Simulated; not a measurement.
# Tc of Te2Pt (P-3m1) from its phonons

Wanted: λ, ω_log and Tc of Te2Pt (P-3m1). The cell shown first is the database's, unrelaxed.

Program: an electronic-structure code. Level of theory: DFT PBE, scalar-relativistic, plane waves, PAW, in the first sound run; inputs show where later runs differ. Results are calculated unless marked as measured.

The database entry behind the starting cell differs from later determinations by our own check (about 0.4 % short, ideal inner coordinate), so it need not match the best structure at ambient conditions.

### Step 1. The starting structure

It takes space group P-3m1 (No. 164, trigonal). Conventional cell: a = 4.010 Å, b = 4.010 Å, c = 5.201 Å, α = 90.00°, β = 90.00°, γ = 120.00°. Nearest to Te lie 3 Pt at 2.66 Å. Pt has 6 Te at 2.66 Å nearest. Farther neighbours and most contacts between anions are not listed.

### Step 2. Resistivity: the database cell, unrelaxed

The run that gives the couplings also evaluates McMillan's and Allen and Dynes's formulas and, where asked, the Eliashberg equations, over a range of μ*.

Contents of input.yaml:

```yaml
crystal:
  lattice:
    - [4.01, 0.0, 0.0]
    - [-2.005, 3.4727618692, 0.0]
    - [0.0, 0.0, 5.201]
  atoms:
    - { symbol: Te, position: [0.3333333333, 0.6666666667, 0.25] }
    - { symbol: Te, position: [0.6666666667, 0.3333333333, 0.75] }
    - { symbol: Pt, position: [0.0, 0.0, 0.0] }
kpoints:
  mp_grid: { grid: [6, 6, 4] }
hamiltonian:
  xc: pbe
scf:
  occupations: { method: methfessel_paxton, width: 0.2 }
output:
  eigenvalues: true
phonons:
  method: dfpt
  qmesh: [3, 3, 2]
  temperatures: { t_max: 1000, t_step: 50 }
  qpath:
    path:
      - [[0.0, 0.0, 0.0], [0.5, 0.0, 0.0], [0.33333333, 0.33333333, 0.0], [0.0, 0.0, 0.0], [0.0, 0.0, 0.5], [0.5, 0.0, 0.5], [0.33333333, 0.33333333, 0.5], [0.0, 0.0, 0.5]]
      - [[0.5, 0.0, 0.5], [0.5, 0.0, 0.0]]
      - [[0.33333333, 0.33333333, 0.5], [0.33333333, 0.33333333, 0.0]]
    npoints: 10
  electrical_resistivity:
    mesh: [12, 12, 8]
    temperatures: [20.0, 50.0, 80.0, 100.0, 150.0, 200.0, 273.0, 300.0, 400.0, 500.0, 600.0, 800.0]
  superconductivity: { mesh: [12, 12, 8], eliashberg_equations: false }
```

On the command line:

```
dft run input.yaml --threads 8 --pin off --max-ram 16384MiB --backend cpu --events-out ev --progress --plain --runs-dir out
```

Numbers of over 12 decimals in the logs are rounded to 6 here.

What it wrote:

```text
Warning: phonons: the dynamical matrix that this run interpolates holds no multipole term above the dipole-dipole one, and a site of this crystal is no centre of inversion, so its interpolated transverse optical and acoustic branches and sound speeds can stay off near Gamma, and the density of states and the thermodynamics with them. What a run solves at a wave vector of phonons.qpoints, Gamma apart, where the deck admits one, is free of this, and under fd what a larger phonons.supercell samples
Engine: dft, aarch64-unknown-linux-gnu
Pseudopotentials: kind: paw
Pseudopotential: Te, paw, valence charge 16, recommended cutoff 420 eV (normal), Te.paw
Pseudopotential: Pt, paw, valence charge 18, recommended cutoff 420 eV (normal), Pt.paw
Functional definition: PBE
  parameter kappa = 0.804
  parameter beta = 0.066725
  exchange = pbe_x(kappa = kappa, mu = beta*pi^2/3)
  correlation = pbe_c(beta = beta)
Crystal: 3 atoms, lattice volume = 72.428 Å³
Basis set: ecut = 420 eV, 1409 PW (Γ), exchange–correlation on 54×54×72 points (8 copies of the dense FFT grid, shifted against one another)
Bands: 30, of which v1, the nominal top of the filled ones, is band 25 counted from 1 (24 counted from 0)
Symmetry: 12 space group operations
k-points: 24 of 144
Non-local potential: Te, projectors of the file, l = 0: 2, l = 1: 2, l = 2: 2, l = 3: 2
Non-local potential: Pt, projectors of the file, l = 0: 3, l = 1: 2, l = 2: 2, l = 3: 1
PAW form: soft (Blöchl's): semilocal exchange-correlation on the pseudo side does not see the compensation charge
PAW one-centre angular grid: Te, 590 points (default); XC on 64 Gauss nodes
PAW one-centre angular grid: Pt, 590 points (default); XC on 64 Gauss nodes
Initial density: superposition of atomic densities (neutral atoms: chi_scale 0, normalization atom), corrected by the library's trained network
Initial wavefunctions: pseudopotential atomic-orbital guess
Functional: x = pbe(κ = 0.804, μ = 0.219515), c = pbe(β = 0.066725)
SCF iter   1: F=—  HF=-26483.947702 eV  |F-HF|=—  |Δ(HF+E_count)|=         —  Δρ=2.80e-3  dr2=5.45e-3  ethr=1.77e-3  ⟨swp⟩=5.8  Hψ=2961  notcnv=0
preconditioner: auto → LDOS  [metal: Δε(μ)=0.084 eV  Ē_g=9.204 eV  σ=0.200 eV  W_gap=0.34  n_scr=22 (ndim 8)  ℏωp=20.5 eV  f_vac=0.015  D(μ)=0.85/eV (n_scr^D=2)  β→1.0]
SCF iter   2: F=—  HF=-26483.948924 eV  |F-HF|=—  |Δ(HF+E_count)|=   1.22e-3  S|Δr|=    0.00e0  Δρ=2.25e-3  dr2=4.96e-3  ethr=1.09e-5  ⟨swp⟩=2.0  Hψ=1489  notcnv=0
SCF iter   3: F=—  HF=-26483.947541 eV  |F-HF|=—  |Δ(HF+E_count)|=   1.38e-3  S|Δr|=    0.00e0  Δρ=2.98e-4  dr2=5.42e-5  ethr=9.92e-6  ⟨swp⟩=2.2  Hψ=1198  notcnv=0
SCF iter   4: F=—  HF=-26483.947557 eV  |F-HF|=—  |Δ(HF+E_count)|=   1.66e-5  S|Δr|=    0.00e0  Δρ=6.92e-5  dr2=5.54e-6  ethr=1.08e-7  ⟨swp⟩=2.0  Hψ=1226  notcnv=0
SCF iter   5: F=—  HF=-26483.947556 eV  |F-HF|=—  |Δ(HF+E_count)|=   1.34e-6  S|Δr|=    0.00e0  Δρ=2.03e-5  dr2=2.27e-7  ethr=1.11e-8  ⟨swp⟩=2.0  Hψ=1215  notcnv=0
SCF iter   6: F=—  HF=-26483.947563 eV  |F-HF|=—  |Δ(HF+E_count)|=   6.85e-6  S|Δr|=    0.00e0  Δρ=5.47e-6  dr2=1.37e-8  ethr=4.53e-10  ⟨swp⟩=3.0  Hψ=1343  notcnv=0
SCF iter   7: F=—  HF=-26483.947563 eV  |F-HF|=—  |Δ(HF+E_count)|=   2.20e-8  S|Δr|=    0.00e0  Δρ=1.24e-6  dr2=6.74e-10  ethr=2.74e-11  ⟨swp⟩=3.0  Hψ=1358  notcnv=0
SCF iter   8: F=—  HF=-26483.947563 eV  |F-HF|=—  |Δ(HF+E_count)|=   1.43e-9  S|Δr|=    0.00e0  Δρ=2.50e-7  dr2=2.45e-11  ethr=1.35e-12  ⟨swp⟩=2.0  Hψ=1220  notcnv=0
SCF iter   9: F=-26483.947563 eV  HF=-26483.947563 eV  |F-HF|=0.00e0  |Δ(HF+E_count)|=  6.55e-11  S|Δr|=    0.00e0  Δρ=4.45e-8  dr2=1.04e-12  ethr=1.00e-12  ⟨swp⟩=8.0  Hψ=3583  notcnv=0
SCF 1 converged in 9 iterations: F = -26483.947563 eV  dr2 = 1.04e-12
  greatest PAW one-centre occupation: 1.000 electrons in one spin orbital (limit 2), on the Pt atom at site 2 (counted from 0), in its partial waves of l = 0
Initial density: read from a saved state, or passed on in memory by an earlier SCF of this step, an earlier step, the calling program or the single point that the run made first
iter 1 solved again at ethr=1.09e-7 eV; its pass at ethr=3.10e-3 eV (dr2=5.47e-5 eV) is discarded
[...]
eigensolver tolerance schedule: the retry pair's looser diagonalisation over-reported the residual by 243106.06 of it (diagonalisation noise at an unbounded share of the residual, at the tolerance the schedule requests for it); recorded, not acted on — ethr = c·dr2/N_el stays at c = 1.0e-1
preconditioner: auto → LDOS  [metal: Δε(μ)=0.095 eV  Ē_g=9.206 eV  σ=0.200 eV  W_gap=0.39  n_scr=22 (ndim 8)  ℏωp=20.5 eV  f_vac=0.014  D(μ)=0.88/eV (n_scr^D=2)  β→1.0]
[...]
SCF iter   5: F=-26483.947563 eV  HF=-26483.947563 eV  |F-HF|=2.18e-11  |Δ(HF+E_count)|=  1.46e-11  S|Δr|=    0.00e0  Δρ=6.87e-8  dr2=4.36e-12  ethr=1.00e-12  ⟨swp⟩=3.2  Hψ=2234  notcnv=0
SCF 2 converged in 5 iterations: F = -26483.947563 eV  dr2 = 4.36e-12
phonons: the bands overlap, so this run is a metal and interpolates without the dipole-dipole term. If the crystal is really an insulator or semiconductor, its LO-TO splitting is missing
NSCF: frozen V_eff on 24 k-points
NSCF: frozen V_eff on 47 k-points
DFPT response loops at q = (0, 0, 0) (fractional): preconditioner auto → Kerker (q_TF=auto, 2.565 Å⁻¹) (partly filled bands, converged f_vac=0.014); β = 1.00, the filter's whole step (`scf.mixing.beta` (0.50) is not read by the response loops under this deck's `scf.mixing.preconditioner`; to damp them name `kerker` or `kerker_dos`, under which they read `scf.mixing.beta`, and type it under 1.00, their step now; both keys bind the ground state too); Broyden in place of MSR1
NSCF: frozen V_eff on 94 k-points
DFPT response loops at q = (0, 0, -0.5) (fractional): mixed as the last ones told, above
NSCF: frozen V_eff on 168 k-points
DFPT response loops at q = (0, 0.333333, 0) (fractional): mixed as the last ones told, above
NSCF: frozen V_eff on 168 k-points
DFPT response loops at q = (0, 0.333333, -0.5) (fractional): mixed as the last ones told, above
NSCF: frozen V_eff on 156 k-points
DFPT response loops at q = (0.333333, 0.333333, 0) (fractional): mixed as the last ones told, above
NSCF: frozen V_eff on 156 k-points
DFPT response loops at q = (0.333333, 0.333333, -0.5) (fractional): mixed as the last ones told, above
SCF iter   1: F=—  HF=-26483.947702 eV  |F-HF|=—  |Δ(HF+E_count)|=         —  Δρ=2.80e-3  dr2=5.45e-3  ethr=1.77e-3  ⟨swp⟩=5.8  Hψ=2961  notcnv=0
SCF iter   2: F=—  HF=-26483.948924 eV  |F-HF|=—  |Δ(HF+E_count)|=   1.22e-3  S|Δr|=    0.00e0  Δρ=2.25e-3  dr2=4.96e-3  ethr=1.09e-5  ⟨swp⟩=2.0  Hψ=1489  notcnv=0
[...]
273.00      1.7717e1              no      1.7301e1      1.7301e1      1.8548e1        1.8317e1          1.7363e1
    300.00      1.9534e1              no      1.9065e1      1.9065e1      2.0474e1        2.0236e1          1.9145e1
    400.00      2.6135e1              no      2.5447e1      2.5447e1      2.7513e1        2.7299e1          2.5622e1
    500.00      3.2561e1              no      3.1616e1      3.1616e1      3.4451e1        3.4313e1          3.1939e1
    600.00      3.8799e1              no      3.7554e1      3.7554e1      4.1290e1        4.1270e1          3.8080e1
    800.00      5.0605e1              no      4.8619e1      4.8619e1      5.4577e1        5.4915e1          4.9741e1
  mean free path at 20 K (of a tensor a third of its trace): 1743 nm by what each carries, 1368 by the Fermi surface alone
  Hall coefficient in a weak field at 20 K (a third of the trace): -9.217e-10 m³/C (how far it moves between the two finest meshes is not known); by each state's relaxation time: -1.018e-9 m³/C; by a constant relaxation time: -6.622e-10 m³/C
  mean free path at 50 K (of a tensor a third of its trace): 146 nm by what each carries, 123 by the Fermi surface alone
  Hall coefficient in a weak field at 50 K (a third of the trace): -6.892e-10 m³/C (how far it moves between the two finest meshes is not known); by each state's relaxation time: -7.195e-10 m³/C; by a constant relaxation time: -6.584e-10 m³/C
  mean free path at 80 K (of a tensor a third of its trace): 57.7 nm by what each carries, 50.2 by the Fermi surface alone
  Hall coefficient in a weak field at 80 K (a third of the trace): -6.276e-10 m³/C (how far it moves between the two finest meshes is not known); by each state's relaxation time: -6.492e-10 m³/C; by a constant relaxation time: -6.560e-10 m³/C
  mean free path at 100 K (of a tensor a third of its trace): 40.2 nm by what each carries, 35.4 by the Fermi surface alone
  Hall coefficient in a weak field at 100 K (a third of the trace): -6.106e-10 m³/C (how far it moves between the two finest meshes is not known); by each state's relaxation time: -6.315e-10 m³/C; by a constant relaxation time: -6.545e-10 m³/C
  mean free path at 150 K (of a tensor a third of its trace): 23.3 nm by what each carries, 20.7 by the Fermi surface alone
  Hall coefficient in a weak field at 150 K (a third of the trace): -5.928e-10 m³/C (how far it moves between the two finest meshes is not known); by each state's relaxation time: -6.138e-10 m³/C; by a constant relaxation time: -6.511e-10 m³/C
  mean free path at 200 K (of a tensor a third of its trace): 16.8 nm by what each carries, 14.9 by the Fermi surface alone
  Hall coefficient in a weak field at 200 K (a third of the trace): -5.856e-10 m³/C (how far it moves between the two finest meshes is not known); by each state's relaxation time: -6.074e-10 m³/C; by a constant relaxation time: -6.473e-10 m³/C
  mean free path at 273 K (of a tensor a third of its trace): 12.1 nm by what each carries, 10.6 by the Fermi surface alone
  Hall coefficient in a weak field at 273 K (a third of the trace): -5.769e-10 m³/C (how far it moves between the two finest meshes is not known); by each state's relaxation time: -5.999e-10 m³/C; by a constant relaxation time: -6.400e-10 m³/C
  mean free path at 300 K (of a tensor a third of its trace): 11.0 nm by what each carries, 9.66 by the Fermi surface alone
  Hall coefficient in a weak field at 300 K (a third of the trace): -5.730e-10 m³/C (how far it moves between the two finest meshes is not known); by each state's relaxation time: -5.965e-10 m³/C; by a constant relaxation time: -6.366e-10 m³/C
  mean free path at 400 K (of a tensor a third of its trace): 8.37 nm by what each carries, 7.22 by the Fermi surface alone
  Hall coefficient in a weak field at 400 K (a third of the trace): -5.534e-10 m³/C (how far it moves between the two finest meshes is not known); by each state's relaxation time: -5.788e-10 m³/C; by a constant relaxation time: -6.209e-10 m³/C
  mean free path at 500 K (of a tensor a third of its trace): 6.83 nm by what each carries, 5.80 by the Fermi surface alone
  Hall coefficient in a weak field at 500 K (a third of the trace): -5.252e-10 m³/C (how far it moves between the two finest meshes is not known); by each state's relaxation time: -5.525e-10 m³/C; by a constant relaxation time: -6.005e-10 m³/C
  mean free path at 600 K (of a tensor a third of its trace): 5.84 nm by what each carries, 4.87 by the Fermi surface alone
  Hall coefficient in a weak field at 600 K (a third of the trace): -4.898e-10 m³/C (how far it moves between the two finest meshes is not known); by each state's relaxation time: -5.192e-10 m³/C; by a constant relaxation time: -5.768e-10 m³/C
  mean free path at 800 K (of a tensor a third of its trace): 4.67 nm by what each carries, 3.73 by the Fermi surface alone
  Hall coefficient in a weak field at 800 K (a third of the trace): -4.071e-10 m³/C (how far it moves between the two finest meshes is not known); by each state's relaxation time: -4.410e-10 m³/C; by a constant relaxation time: -5.233e-10 m³/C
  the resistivity times a path that all electrons share, by the Fermi surface of the deck's mesh alone (a third of the trace): 1.885e-15 Ω·m²
  not converged in the mesh (λ; λ_tr; the resistivity at 20 K by 34.55 %; the resistivity at 50 K by 40.60 %; the resistivity at 80 K by 42.77 %; the resistivity at 100 K by 43.15 %; the resistivity at 150 K by 43.37 %; the resistivity at 200 K by 43.29 %; the resistivity at 273 K by 43.06 %; the resistivity at 300 K by 42.97 %; the resistivity at 400 K by 42.59 %; the resistivity at 500 K by 42.19 %; the resistivity [...]
  vibrations of 18 cells: unjudged by the run; compare a larger repeat
  the changes of the potential over all sites missed a rigid shift's by 0.00 % (the site terms' by 0.02 %)
  at the force constants' own smearing the fine mesh and the k-points of their solves give squared frequencies that differ by 22.1 % of the larger at the most, at (0, 0, -0.5)
--- Superconductivity: potentials and phonons of a 3×3×2 supercell ---
  pairing by harmonic phonons, in the closed forms alone; spin fluctuations are left out, and so is spin–orbit coupling
           mesh         λ    ħω_log (meV)  μ* declared at (meV)
        12×12×8    0.3109          11.644               14.535
          6×6×4    0.2405          11.286               14.333
  λ by the species' shares of the modes' patterns: Te 0.2094, Pt 0.1014
  transition temperature on the deck's mesh (K), isotropic and anisotropic, restricted to the Fermi surface (FSR) and over the full bandwidth (FBW), and the last with the density of states resolved in a narrower window:
        μ*   McMillan   Allen–Dynes      iso. FSR      iso. FBW    aniso. FSR    aniso. FBW  narrow window
      0.08      0.201         0.204             -             -             -             -              -
      0.10      0.092         0.093             -             -             -             -              -
      0.12      0.033         0.034             -             -             -             -              -
      0.13      0.018         0.018             -             -             -             -              -
      0.14      0.009         0.009             -             -             -             -              -
      0.16      0.001         0.001             -             -             -             -              -
      0.20      0.000         0.000             -             -             -             -              -
  not judged without the Eliashberg equations: between neighbouring meshes, the two finest first, λ moves by 22.63 %
  vibrations of 18 cells: unjudged by the run; compare a larger repeat
  the changes of the potential over all sites missed a rigid shift's by 0.00 % (the site terms' by 0.02 %)
  at the force constants' own smearing the fine mesh and the k-points of their solves give squared frequencies that differ by 22.1 % of the larger at the most, at (0, 0, -0.5)
[key lines of the parts left out:]
SCF converged after 9 iterations
Free energy (F): -26483.947563 eV
Fermi energy:    14.178943 eV
```

Wall time 5.9 min (8 threads of Arm Neoverse V1, shared host); peak memory 4 GiB; 46 min of CPU time.

This step gave:

- volume per atom: 24.14 Å³
- metallic on mesh: yes
- gap on the k-mesh: 0 eV
- zero point energy: 0.07427 eV/cell
- share of imaginary modes in the plain interpolation between solved wavevectors: 0
- highest frequency, solved or plainly interpolated: 194.9 cm⁻¹
- Debye temperature (second moment): 264 K
- resistivity at 300 K: 19.53 μΩ cm, mean of the axes
- coupling constant λ: 0.3109
- density of states at the Fermi level: 0.5775 states/eV a spin and cell
- log mean phonon energy ħω_log: 11.64 meV
- transport coupling constant λ_tr: 0.3327, 0.3327, 0.3216 (xx, yy, zz)
- Drude plasma energy: 4.44, 4.44, 4.253 eV (xx, yy, zz)
- resistivity times mean free path: 18.71, 18.71, 19.14 × 10⁻¹⁶ Ω m² (xx, yy, zz)
- second-moment phonon energy ħω₂: 14.54 meV

An empty cell: under 1 mK by a formula, or no transition down to the floor of the Eliashberg search. Transition temperatures:

| μ* | McMillan Tc (K) | Allen–Dynes Tc (K) |
| --- | --- | --- |
| 0.08 | 0.201 | 0.204 |
| 0.1 | 0.0915 | 0.0925 |
| 0.12 | 0.0333 | 0.0336 |
| 0.13 | 0.0179 | 0.018 |
| 0.14 | 0.00865 | 0.00873 |
| 0.16 | 0.00132 | 0.00133 |
| 0.2 | - | - |

(Part 1 of 3 ends here.)

[Logs are printed without paths, hosts, clocks, repeated set-up lines and the standing remarks that a program may print on its own settings, such as how far it seeks lower states.]

[Hosts, paths, dates, database ids (printed as entryN), source tags and the programs' standing remarks are cut or masked in the printed files.]
